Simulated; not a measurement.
**Br_i (4-fold void) in CsBr (Pm-3m), charge 0**

Wanted: the geometry of Br_i (4-fold void) at charge 0 in CsBr (Pm-3m), and the states that it brings. We take a cell of 54 host atoms with 1 Br put in.

Program: an electronic-structure code. Level of theory: plane-wave PAW DFT, PBEsol; relaxation and single points of a defect supercell. Results are calculated unless marked as measured.

## 1. Starting point

The cell holds 55 atoms: 27 Cs and 28 Br. Its edges and angles: a = 12.728 Å, b = 12.728 Å, c = 12.728 Å, α = 90.0°, β = 90.0°, γ = 90.0°. It derives from CsBr (space group Pm-3m). Nearest the centre at fractional (0.667, 0.167, 0.750): Br55 at 0.00 Å, Cs47 at 2.37 Å, Br42 at 2.37 Å, Br24 at 2.37 Å, Cs41 at 2.37 Å, Cs43 at 3.82 Å, Br40 at 3.82 Å, Cs37 at 3.82 Å.

Known beforehand: the electronic dielectric constant, 2.98, and the static one, 12.13, from a response run on this crystal (DFPT, PBEsol) at that run's own cell.

The cell's shortest repeat is 12.7 Å.

Spin is on, and the cell's moment is fixed at 1 μB.

## 2. Relaxing the atoms, PBEsol

Each atom starts 0.05 Å or so off its site in a random direction: a symmetric start keeps its symmetry, and would miss off-centre moves and Jahn–Teller distortions. Forces are taken at one point at (¼, ¼, ¼). The electron count is odd, so at least one spin is unpaired; this run locks the moment at 1 μB.

File q0_M1.relax/input.yaml:

```yaml
crystal:
  lattice:
    - [12.72793179, 0.0, 0.0]
    - [0.0, 12.72793179, 0.0]
    - [0.0, 0.0, 12.72793179]
  atoms:
    - { symbol: Cs, position: [0.0, 0.0, 0.0] }
    - { symbol: Br, position: [0.16666667, 0.16666667, 0.16666667] }
    - { symbol: Cs, position: [0.0, 0.0, 0.33333333] }
    - { symbol: Br, position: [0.16666667, 0.16666667, 0.5] }
    - { symbol: Cs, position: [0.0, 0.0, 0.66666667] }
    - { symbol: Br, position: [0.16666667, 0.16666667, 0.83333333] }
    - { symbol: Cs, position: [0.0, 0.33333333, 0.0] }
    - { symbol: Br, position: [0.16666667, 0.5, 0.16666667] }
    - { symbol: Cs, position: [0.0, 0.33333333, 0.33333333] }
    - { symbol: Br, position: [0.16666667, 0.5, 0.5] }
    - { symbol: Cs, position: [0.0, 0.33333333, 0.66666667] }
    - { symbol: Br, position: [0.16666667, 0.5, 0.83333333] }
    - { symbol: Cs, position: [0.0, 0.66666667, 0.0] }
    - { symbol: Br, position: [0.16666667, 0.83333333, 0.16666667] }
    - { symbol: Cs, position: [0.0, 0.66666667, 0.33333333] }
    - { symbol: Br, position: [0.16666667, 0.83333333, 0.5] }
    - { symbol: Cs, position: [0.0, 0.66666667, 0.66666667] }
    - { symbol: Br, position: [0.16666667, 0.83333333, 0.83333333] }
    - { symbol: Cs, position: [0.33333333, 0.0, 0.0] }
    - { symbol: Br, position: [0.5, 0.16666667, 0.16666667] }
    - { symbol: Cs, position: [0.33333333, 0.0, 0.33333333] }
    - { symbol: Br, position: [0.5, 0.16666667, 0.5] }
    - { symbol: Cs, position: [0.33333333, 0.0, 0.66666667] }
    - { symbol: Br, position: [0.5, 0.16666667, 0.83333333] }
    - { symbol: Cs, position: [0.33333333, 0.33333333, 0.0] }
    - { symbol: Br, position: [0.5, 0.5, 0.16666667] }
    - { symbol: Cs, position: [0.33333333, 0.33333333, 0.33333333] }
    - { symbol: Br, position: [0.5, 0.5, 0.5] }
    - { symbol: Cs, position: [0.33333333, 0.33333333, 0.66666667] }
    - { symbol: Br, position: [0.5, 0.5, 0.83333333] }
    - { symbol: Cs, position: [0.33333333, 0.66666667, 0.0] }
    - { symbol: Br, position: [0.5, 0.83333333, 0.16666667] }
    - { symbol: Cs, position: [0.33333333, 0.66666667, 0.33333333] }
    - { symbol: Br, position: [0.5, 0.83333333, 0.5] }
    - { symbol: Cs, position: [0.33333333, 0.66666667, 0.66666667] }
    - { symbol: Br, position: [0.5, 0.83333333, 0.83333333] }
    - { symbol: Cs, position: [0.66666667, 0.0, 0.0] }
    - { symbol: Br, position: [0.83333333, 0.16666667, 0.16666667] }
    - { symbol: Cs, position: [0.66666667, 0.0, 0.33333333] }
    - { symbol: Br, position: [0.83333333, 0.16666667, 0.5] }
    - { symbol: Cs, position: [0.66666667, 0.0, 0.66666667] }
    - { symbol: Br, position: [0.83333333, 0.16666667, 0.83333333] }
    - { symbol: Cs, position: [0.66666667, 0.33333333, 0.0] }
    - { symbol: Br, position: [0.83333333, 0.5, 0.16666667] }
    - { symbol: Cs, position: [0.66666667, 0.33333333, 0.33333333] }
    - { symbol: Br, position: [0.83333333, 0.5, 0.5] }
    - { symbol: Cs, position: [0.66666667, 0.33333333, 0.66666667] }
    - { symbol: Br, position: [0.83333333, 0.5, 0.83333333] }
    - { symbol: Cs, position: [0.66666667, 0.66666667, 0.0] }
    - { symbol: Br, position: [0.83333333, 0.83333333, 0.16666667] }
    - { symbol: Cs, position: [0.66666667, 0.66666667, 0.33333333] }
    - { symbol: Br, position: [0.83333333, 0.83333333, 0.5] }
    - { symbol: Cs, position: [0.66666667, 0.66666667, 0.66666667] }
    - { symbol: Br, position: [0.83333333, 0.83333333, 0.83333333] }
    - { symbol: Br, position: [0.666667, 0.166667, 0.75] }
  host:
    repeats: [3, 3, 3]
    atoms:
      - { symbol: Cs, position: [0.0, 0.0, 0.0] }
      - { symbol: Br, position: [0.5, 0.5, 0.5] }
basis:
  ecutwfc: 420
  xc_grid: 2
hamiltonian:
  xc: pbesol
  pseudopotentials: { kind: paw, paw: { folder: soft_1 }, xc_functional: pbe }
kpoints:
  mp_grid: { grid: [1, 1, 1], shift: [0.25, 0.25, 0.25] }
magnetization:
  spin_polarized: true
  initial_magnetization: 1
  spin_locking: { lock_magnetization: hard }
scf:
  occupations: { method: fixed }
  max_iter: 100
output:
  forces: true
  charged_corrections:
    epsilon: 2.98
    static_epsilon: 12.13
    defect_position: [0.666667, 0.166667, 0.75]
relax:
  f_tol: 0.02
  max_steps: 80
  random_displacement: { amplitude: 0.05, seed: 608 }
checkpoint:
  write: "../q0_M1.relax.run"
  compress: false
  write_wavefunctions: true
  write_every: 100000
```

Command:

```bash
> dft run input.yaml --threads 8 --pin off --max-ram 15073MiB --backend cpu --events-out ev --progress --plain --runs-dir out
```

Numbers of over 12 decimals in the logs are rounded to 6 here.

The log of the run:

```text
[... repeated set-up lines and file paths are left out, and long positions are rounded to six places ...]
Engine: dft, aarch64-unknown-linux-gnu
Pseudopotentials: kind: paw
Pseudopotential: Cs, paw, valence charge 9, recommended cutoff 420 eV (normal), soft_1/Cs.paw
Pseudopotential: Br, paw, valence charge 7, recommended cutoff 420 eV (normal), soft_1/Br.paw
Functional definition: PBEsol
  exchange = pbesol_x
  correlation = pbesol_c
Crystal: 55 atoms, lattice volume = 2061.928 Å³
Basis set: ecut = 420 eV, 40339 PW (Γ), exchange–correlation on 180×180×180 points (8 copies of the dense FFT grid, shifted against one another)
Bands: 275, of which v1, the nominal top of the filled ones, is band 220 counted from 1 (219 counted from 0)
Symmetry: 1 space group operations
k-points: 1
Non-local potential: Cs, projectors of the file, l = 0: 3, l = 1: 2, l = 2: 2, l = 3: 2
Non-local potential: Br, projectors of the file, l = 0: 2, l = 1: 2, l = 2: 2
PAW form: soft (Blöchl's): semilocal exchange-correlation on the pseudo side does not see the compensation charge
PAW frozen core: Cs, regenerated for the run's functional, and the local potential with it (the file was generated under x = pbe(κ = 0.804, μ = 0.219515), c = pbe(β = 0.066725))
PAW frozen core: Br, regenerated for the run's functional, and the local potential with it (the file was generated under x = pbe(κ = 0.804, μ = 0.219515), c = pbe(β = 0.066725))
PAW one-centre angular grid: Cs, 194 points (default); XC on 64 Gauss nodes
PAW one-centre angular grid: Br, 110 points (default); XC on 64 Gauss nodes
Initial density: superposition of atomic densities (chi_scale 0.1, normalization cell, long waves kept (reshape's long-wave potential 0.20 eV rms))
Starting moments: Σ|m| = 1 μB on 55 of 55 sites
Initial wavefunctions: pseudopotential atomic-orbital guess
Functional: x = pbesol(κ = 0.804, μ = 0.123457), c = pbesol(β = 0.046)
SCF iter   1: F=—  HF=-227545.113631 eV  |F-HF|=—  |Δ(HF+E_count)|=         —  Δρ=1.58e-2 (↑1.51e-2 ↓1.58e-2)  dr2=4.78e1  dr2_m=5.02e-2  M=1.000 μB ∫|m|=1.022 μB  β_m=0.30  ethr=3.10e-3  ⟨swp⟩=25.0  Hψ=2542  notcnv=0  defer=108
preconditioner: auto → Resta (q_TF=auto, 2.108 Å⁻¹)  ε∞=3.2  [insulator: Δε(μ)=0.307 eV  Ē_g=10.856 eV  n_scr=340 (ndim 8)  ℏωp=16.0 eV  f_vac=0.001  ε∞_Penn≈3.2]
spin=Collinear: Resta preconditioning applied to the charge; magnetization (m = ρ↑ − ρ↓) channel mixes plain (no charge-response kernel on spin).
SCF iter   2: F=—  HF=-227534.319676 eV  |F-HF|=—  |Δ(HF+E_count)|=    1.08e1  Δρ=9.34e-3 (↑8.58e-3 ↓9.34e-3)  dr2=1.55e1  dr2_m=4.97e-2  M=1.000 μB ∫|m|=1.143 μB  β_m=0.49  ethr=3.10e-3  ⟨swp⟩=5.0  Hψ=871  notcnv=0  defer=104
SCF iter   3: F=—  HF=-227528.771945 eV  |F-HF|=—  |Δ(HF+E_count)|=    5.55e0  Δρ=2.17e-3 (↑2.01e-3 ↓2.17e-3)  dr2=6.45e-1  dr2_m=6.59e-3  M=1.000 μB ∫|m|=1.218 μB  β_m=0.65  ethr=3.10e-3  ⟨swp⟩=5.0  Hψ=1033  notcnv=0  defer=106
SCF iter   4: F=—  HF=-227528.631904 eV  |F-HF|=—  |Δ(HF+E_count)|=   1.40e-1  Δρ=8.26e-4 (↑7.87e-4 ↓8.26e-4)  dr2=6.11e-2  dr2_m=6.41e-4  M=1.000 μB ∫|m|=1.082 μB  β_m=0.74  ethr=1.47e-4  ⟨swp⟩=6.5  Hψ=1182  notcnv=0  defer=107
SCF iter   5: F=—  HF=-227528.642766 eV  |F-HF|=—  |Δ(HF+E_count)|=   1.09e-2  Δρ=2.03e-4 (↑2.03e-4 ↓2.00e-4)  dr2=4.43e-3  dr2_m=2.39e-5  M=1.000 μB ∫|m|=1.074 μB  β_m=0.83  ethr=1.39e-5  ⟨swp⟩=4.0  Hψ=845  notcnv=0  defer=109
SCF iter   6: F=—  HF=-227528.644292 eV  |F-HF|=—  |Δ(HF+E_count)|=   1.53e-3  Δρ=6.36e-5 (↑5.49e-5 ↓6.36e-5)  dr2=5.66e-4  dr2_m=4.51e-6  M=1.000 μB ∫|m|=1.074 μB  β_m=0.86  ethr=1.01e-6  ⟨swp⟩=3.0  Hψ=941  notcnv=0  defer=107
SCF iter   7: F=—  HF=-227528.644402 eV  |F-HF|=—  |Δ(HF+E_count)|=   1.10e-4  Δρ=2.88e-5 (↑1.88e-5 ↓2.88e-5)  dr2=9.61e-5  dr2_m=1.86e-6  M=1.000 μB ∫|m|=1.074 μB  β_m=0.82  ethr=1.29e-7  ⟨swp⟩=3.0  Hψ=835  notcnv=0  defer=107
SCF iter   8: F=-227528.644406 eV  HF=-227528.644406 eV  |F-HF|=1.78e-7  |Δ(HF+E_count)|=   3.43e-6  Δρ=5.29e-6 (↑5.28e-6 ↓5.29e-6)  dr2=3.71e-6  dr2_m=2.88e-8  M=1.000 μB ∫|m|=1.074 μB  ethr=2.28e-9  ⟨swp⟩=3.0  Hψ=1998  notcnv=0
SCF 1 converged in 8 iterations: F = -227528.644406 eV  dr2 = 3.71e-6
  greatest PAW one-centre occupation: 0.960 electrons in one spin orbital (limit 2), on the Br atom at site 54 (counted from 0), in its partial waves of l = 0
relax step   1: F+E_penalty+E_count = -227528.64440575 eV  Δ(F+E_penalty+E_count) = +0.000e0 eV  max|allowed force component| = 1.019e1 eV/Å  Δτ_max = 0.0000 Å  (8 SCF iters, dr2 threshold 1.00e-5 eV, accepted)
[... the SCF cycles and remarks between the steps are left out from here to the last step ...]
relax step   2: F+E_penalty+E_count = -227532.47068851 eV  Δ(F+E_penalty+E_count) = -3.826e0 eV  max|allowed force component| = 4.380e0 eV/Å  Δτ_max = 0.1949 Å  (5 SCF iters, dr2 threshold 1.00e-4 eV, accepted)
relax step   3: F+E_penalty+E_count = -227534.71399644 eV  Δ(F+E_penalty+E_count) = -2.243e0 eV  max|allowed force component| = 2.113e0 eV/Å  Δτ_max = 0.1949 Å  (5 SCF iters, dr2 threshold 1.00e-4 eV, accepted)
relax step   4: F+E_penalty+E_count = -227535.89985141 eV  Δ(F+E_penalty+E_count) = -1.186e0 eV  max|allowed force component| = 9.778e-1 eV/Å  Δτ_max = 0.1949 Å  (6 SCF iters, dr2 threshold 1.00e-4 eV, accepted)
relax step   5: F+E_penalty+E_count = -227536.33811559 eV  Δ(F+E_penalty+E_count) = -4.383e-1 eV  max|allowed force component| = 3.114e-1 eV/Å  Δτ_max = 0.1972 Å  (5 SCF iters, dr2 threshold 1.00e-4 eV, accepted)
relax step   6: F+E_penalty+E_count = -227536.50099127 eV  Δ(F+E_penalty+E_count) = -1.629e-1 eV  max|allowed force component| = 1.347e-1 eV/Å  Δτ_max = 0.2000 Å  (6 SCF iters, dr2 threshold 9.83e-6 eV, accepted)
relax step   7: F+E_penalty+E_count = -227536.56601445 eV  Δ(F+E_penalty+E_count) = -6.502e-2 eV  max|allowed force component| = 3.523e-2 eV/Å  Δτ_max = 0.2000 Å  (7 SCF iters, dr2 threshold 1.84e-6 eV, accepted)
SCF iter   1: F=—  HF=-227536.580705 eV  |F-HF|=—  |Δ(HF+E_count)|=         —  Δρ=6.19e-4 (↑3.64e-4 ↓6.19e-4)  dr2=3.47e-2  dr2_m=1.13e-3  M=1.000 μB ∫|m|=1.072 μB  β_m=0.30  ethr=9.94e-5  ⟨swp⟩=5.0  Hψ=1249  notcnv=0  defer=107
SCF iter   2: F=—  HF=-227536.574612 eV  |F-HF|=—  |Δ(HF+E_count)|=   6.09e-3  Δρ=4.18e-4 (↑2.29e-4 ↓4.18e-4)  dr2=1.34e-2  dr2_m=6.67e-4  M=1.000 μB ∫|m|=1.072 μB  β_m=0.55  ethr=7.91e-6  ⟨swp⟩=2.0  Hψ=867  notcnv=0  defer=107
SCF iter   3: F=—  HF=-227536.571513 eV  |F-HF|=—  |Δ(HF+E_count)|=   3.10e-3  Δρ=7.28e-5 (↑5.66e-5 ↓7.28e-5)  dr2=1.37e-4  dr2_m=5.18e-5  M=1.000 μB ∫|m|=1.071 μB  β_m=0.76  ethr=3.04e-6  ⟨swp⟩=2.0  Hψ=841  notcnv=0  defer=107
SCF iter   4: F=—  HF=-227536.571612 eV  |F-HF|=—  |Δ(HF+E_count)|=   9.87e-5  Δρ=1.10e-5 (↑1.10e-5 ↓9.72e-6)  dr2=1.19e-5  dr2_m=7.16e-7  M=1.000 μB ∫|m|=1.071 μB  β_m=0.78  ethr=3.12e-8  ⟨swp⟩=2.5  Hψ=856  notcnv=0  defer=103
SCF iter   5: F=—  HF=-227536.571128 eV  |F-HF|=—  |Δ(HF+E_count)|=   4.84e-4  Δρ=3.47e-6 (↑2.76e-6 ↓3.47e-6)  dr2=1.16e-6  dr2_m=2.17e-8  M=1.000 μB ∫|m|=1.071 μB  β_m=0.84  ethr=2.72e-9  ⟨swp⟩=2.0  Hψ=837  notcnv=0  defer=99
SCF iter   6: F=—  HF=-227536.571129 eV  |F-HF|=—  |Δ(HF+E_count)|=   5.03e-7  Δρ=1.51e-6 (↑9.81e-7 ↓1.51e-6)  dr2=2.06e-7  dr2_m=7.78e-9  M=1.000 μB ∫|m|=1.071 μB  β_m=0.84  ethr=2.64e-10  ⟨swp⟩=2.0  Hψ=837  notcnv=0  defer=99
iter 7 did not close the SCF: its close was put off for a magnetic moment that had not settled (scf_convergence_deferred on its scf_iter line)
SCF iter   7: F=-227536.571129 eV  HF=-227536.571129 eV  |F-HF|=4.95e-10  |Δ(HF+E_count)|=   5.65e-8  Δρ=4.99e-7 (↑3.61e-7 ↓4.99e-7)  dr2=2.14e-8  dr2_m=1.32e-9  M=1.000 μB ∫|m|=1.071 μB  β_m=0.86  ethr=2.28e-11  ⟨swp⟩=4.0  Hψ=1577  notcnv=0
SCF iter   8: F=-227536.571129 eV  HF=-227536.571129 eV  |F-HF|=8.73e-11  |Δ(HF+E_count)|=   1.01e-8  Δρ=1.28e-7 (↑9.83e-8 ↓1.28e-7)  dr2=1.70e-9  dr2_m=6.48e-11  M=1.000 μB ∫|m|=1.071 μB  ethr=4.88e-12  ⟨swp⟩=1.0  Hψ=1395  notcnv=0
SCF 8 converged in 8 iterations: F = -227536.571129 eV  dr2 = 1.70e-9
relax step   8: F+E_penalty+E_count = -227536.57112877 eV  Δ(F+E_penalty+E_count) = -5.114e-3 eV  max|allowed force component| = 1.564e-2 eV/Å  Δτ_max = 0.0792 Å  (8 SCF iters, accepted)
NSCF: frozen V_eff on 1 k-points
the band table was solved once a step of the walk had ended and its energy, with any forces and stress, was formed, with the checks that follow a solve (2780 applications of the Hamiltonian). They found nothing against the state; [...]
SCF converged after 8 iterations
Stability checked in part: among states of this total moment the steps that led to this state did not find it unstable. No probe was made; neither looks for a lower state of another moment (fixed_total_moment; see scf.lower_state_search)
Magnetization: 1.0000 μB (220.0000 up, 219.0000 down)
Absolute magnetization: 1.0554 μB (∫|ρ↑−ρ↓|, with the PAW one-centre terms)
Spin contamination: 0.0011 ħ² per cell (⟨S²⟩ above its minimum at these occupations)
Per-site moments (μB) at R_I (Å): [(0.000684719, 1.405733), (-3.6346265654192574e-5, 1.504563), (-3.963285823596969e-7, 1.506103), [... 52 left out ...]
Free energy (F): -227536.571129 eV
Harris-Foulkes:  -227536.571129 eV  (|F-HF|=8.73e-11)
Internal energy: -227536.571129 eV  (E = F + TS)
E sigma→0 (E₀):  -227536.571129 eV
Fermi energy:    4.976135 (↑ 4.976135, ↓ 3.722802) eV
--- Per-component energies (eV) ---
  E_band       = -1417.230950
  E_kinetic    = 7618.280925
  E_local      = -10300.446696  (includes V_loc(G=0)·N_el)
  E_nonlocal   = 2096.523039
  E_hartree    = 3176.653735
  E_xc         = -10300.248495
  E_vxc        = -6811.430555  (∫ρ·V_xc dr)
  E_paw        = -197915.444366  (= ΣΔE_a)
  E_vpaw       = -373.464941  (= ΣTr[D̂ρ^β])
  E_aug_tail   = -0.000130  (compensation charges beyond the density's cutoff)
  E_ewald      = -21918.365155
  E_core_change = 6.476013  (= ΣΔE_core)
  E_smearing   = -0.000000  (= −TS)
  E_closure    = 0.000000  (closes the sum)
  Σ components = -227536.571129   (vs F -227536.571129, Δ=0.00e0)
--- Forces (eV/Å), atoms counted from 1 ---
  atom   1  Cs    -0.00089826     0.00715937    -0.00348744
  atom   2  Br     0.00027172    -0.00165587    -0.00274914
  [... 19 atoms left out ...]
  atom  22  Br     0.00059969    -0.00237638    -0.00000011
  [... 1 atom left out ...]
  atom  24  Br    -0.01256739    -0.00072375    -0.00780238
  [... 12 atoms left out ...]
  atom  37  Cs    -0.00029184     0.00170695    -0.00376104
  [... 2 atoms left out ...]
  atom  40  Br     0.00357030     0.00147384     0.00191987
  atom  41  Cs    -0.00175218    -0.00190614     0.00552228
  atom  42  Br     0.01563814     0.00050195    -0.00880324
  atom  43  Cs    -0.00044117    -0.00393607    -0.00239348
  [... 3 atoms left out ...]
  atom  47  Cs    -0.00160996     0.00132645     0.00426017
  atom  48  Br    -0.00061072    -0.00181066     0.00227113
  [... 6 atoms left out ...]
  atom  55  Br    -0.00137596     0.00021868     0.01371722
  max |Σ_I F_I| component: 1.24e-5 eV/Å
--- Band table (eV) ---
  k-point 0 ↑: bands = ["-16.3826", "-16.3749", "-16.3516", "-16.3446", [... 267 left out ...] "10.2953", "10.2974", "10.3283", "10.3493"]
  k-point 0 ↓: bands = ["-16.3826", "-16.3749", "-16.3516", "-16.3446", [... 267 left out ...] "10.2965", "10.3005", "10.3295", "10.3528"]
--- Relaxed structure (8 steps of the walk, 8 accepted, 0 SCFs on fresh bases) ---
  F+E_penalty+E_count = -227536.57112877 eV   max|allowed force component| = 1.564e-2 eV/Å
  atoms:
    - { symbol: Cs, position: [0.005612, -0.007129, 0.005172] }
    - { symbol: Br, position: [0.166567, 0.166320, 0.168636] }
    [... 19 atoms left out ...]
    - { symbol: Br, position: [0.499896, 0.166375, 0.498155] }
    [... 1 atom left out ...]
    - { symbol: Br, position: [0.437154, 0.166362, 0.832868] }
    [... 12 atoms left out ...]
    - { symbol: Cs, position: [0.666517, -0.016887, 0.015163] }
    [... 2 atoms left out ...]
    - { symbol: Br, position: [0.832925, 0.166151, 0.498050] }
    - { symbol: Cs, position: [0.666621, -0.017467, 0.647614] }
    - { symbol: Br, position: [0.895999, 0.166190, 0.833029] }
    - { symbol: Cs, position: [0.666738, 0.349481, 0.014986] }
    [... 3 atoms left out ...]
    - { symbol: Cs, position: [0.666592, 0.350033, 0.647662] }
    - { symbol: Br, position: [0.833205, 0.500152, 0.831644] }
    [... 6 atoms left out ...]
    - { symbol: Br, position: [0.666569, 0.166221, 0.830697] }
```

Elapsed: 3.1 min, on 8 threads of Arm Neoverse V2, shared host; peak memory 5.6 GiB.

The steps of the relaxation:

```
step  energy less that of the first step (eV)  largest force component (eV/Å)
   1                                   0.0000                         10.1896
   2                                  -3.8263                          4.3801
   3                                  -6.0696                          2.1131
   4                                  -7.2554                          0.9778
   5                                  -7.6937                          0.3114
   6                                  -7.8566                          0.1347
   7                                  -7.9216                          0.0352
   8                                  -7.9267                          0.0156
```

The atoms that moved most (Å, from the sites as typed, ahead of the random displacement, the mean shift of all atoms taken out):

```
atom      dx      dy      dz  length
Br55   0.000   0.000   1.026   1.026
Br42   0.799  -0.001  -0.004   0.799
Br24  -0.798   0.002  -0.007   0.798
Cs47   0.001   0.218  -0.243   0.326
Cs41   0.001  -0.217  -0.243   0.326
Cs37   0.000  -0.209   0.192   0.284
Cs43   0.002   0.211   0.190   0.284
Cs29  -0.067   0.080  -0.096   0.141
```

The largest force component ends at 0.0156 eV/Å, within the tolerance of 0.02 eV/Å. The energy fell by 7.93 eV, counted from the randomly displaced start.

Neighbours of Br55 at the end:

```csv
atom,distance (Å)
Br24,2.920
Br42,2.920
Cs41,3.301
Cs47,3.302
Cs43,3.308
Cs37,3.308
Br40,4.734
Br22,4.734
Br36,4.747
Br30,4.748
Br54,4.749
Br48,4.750
Br20,4.765
Br38,4.768
```

(Continued in part 2 of 2.)

[Logs are printed without paths, hosts, clocks, repeated set-up lines and the standing remarks that a program may print on its own settings, such as how far it seeks lower states.]

[Hosts, paths, dates, database ids (printed as entryN), source tags and the programs' standing remarks are cut or masked in the printed files.]

[A defect's name tells the site on which it was built; relaxed atoms can leave that site.]

[For some hosts the program warned that the k-mesh of the response run may be too coarse for force constants and the static dielectric constant; such warnings are not shown here.]
